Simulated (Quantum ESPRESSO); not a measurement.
Consider InTe (Pm-3m).

```
CELL_PARAMETERS angstrom
3.61000 0.00000 0.00000
0.00000 3.61000 0.00000
0.00000 0.00000 3.61000
ATOMIC_POSITIONS crystal
Te 0.50000 0.50000 0.50000
In 0.00000 0.00000 0.00000
```

Absorber: atom 1, with 8 In at 3.13 Å (cubic, site symmetry m-3m). Method: Quantum ESPRESSO XSpectra, LDA, excited-electron core hole (neutral cell), 8-atom cell with 6.3 Å between holes, 5×5×5 k points, dipole transitions, Lorentzian half width 4.95 eV (not a setting of the program: the run's 0.4 eV curve was folded afterwards with a further Lorentzian).

Question: Where do the maxima of the Te K edge fall?

Main maxima up to 30 eV above the zero (height): 26.0 eV (1.23). A K edge sees empty p states on the absorber. 

The Te K spectrum (energy from the energy zero of the input (xe0, at the border of filled and empty states); intensity scaled to a mean of 1 over the first 20 eV; folded afterwards to Lorentzian half width 4.95 eV; the points at xe0, where the cut of filled states can leave a spike, are interpolated):

```csv
E (eV),intensity
-2.0,0.48
-1.5,0.52
-1.0,0.56
-0.5,0.61
0.0,0.65
0.5,0.70
1.0,0.74
1.5,0.78
2.0,0.82
2.5,0.86
3.0,0.89
3.5,0.92
4.0,0.94
4.5,0.96
5.0,0.98
5.5,0.99
6.0,0.99
6.5,0.99
7.0,1.00
7.5,1.00
8.0,1.00
8.5,1.00
9.0,1.00
9.5,1.01
10.0,1.01
10.5,1.02
11.0,1.03
11.5,1.04
12.0,1.04
12.5,1.05
13.0,1.06
13.5,1.06
14.0,1.07
14.5,1.07
15.0,1.08
15.5,1.08
16.0,1.09
16.5,1.09
17.0,1.10
17.5,1.11
18.0,1.11
18.5,1.12
19.0,1.13
19.5,1.14
20.0,1.15
20.5,1.16
21.0,1.17
21.5,1.17
22.0,1.18
22.5,1.19
23.0,1.20
23.5,1.21
24.0,1.21
24.5,1.22
25.0,1.22
25.5,1.23
26.0,1.23
26.5,1.23
27.0,1.22
27.5,1.22
28.0,1.21
28.5,1.20
29.0,1.19
29.5,1.18
30.0,1.17
30.5,1.15
31.0,1.14
31.5,1.13
32.0,1.13
```

The primitive cell holds an odd number of electrons, so a spin-paired run has to come out metallic; that is right for a metal, but some such compounds are magnetic or distorted insulators. The holes are only 6.3 Å apart, so the shape is probably not converged with cell size; no larger cell was run here. Lifetime broadening is put in by hand, and intensities beyond about 20 eV depend on it and on the partial waves. The structure is a published determination, not relaxed.

Run times and hardware (LDA, InTe, cutoff 41 Ry), all on 4 MPI ranks of Arm Neoverse V2, shared host:

| program | run | atoms | k-mesh | core hole | wall time |
| --- | --- | --- | --- | --- | --- |
| Quantum ESPRESSO's pw.x | SCF | 2 | 7×7×7 | – | 2.5 s |
| Quantum ESPRESSO's pw.x | SCF | 8 | 5×5×5 | XCH | 21 s |
| Quantum ESPRESSO's xspectra.x | absorption spectrum | 8 | 5×5×5 | XCH | 87 s |

Each time is that of one step. Some steps read the files of earlier runs, which need not all be listed here.

[Banner, clock and machine lines of the logs are left out without a mark of their own.]

[Logs are printed without paths, hosts, clocks, repeated set-up lines and the standing remarks that a program may print on its own settings, such as how far it seeks lower states.]

[Hosts, paths, dates, database ids (printed as entryN), source tags and the programs' standing remarks are cut or masked in the printed files.]

[Lists of maxima count a maximum above −3 eV only where it reaches 4 % of the highest in the window and stands out from its surroundings by 2 % of it (1.5 % where it reaches 55 %); shoulders and weaker maxima are passed over, and of the rest the first, up to two pre-edge ones and the few strongest are named.]

[This study's Quantum ESPRESSO runs used version 7.5.]
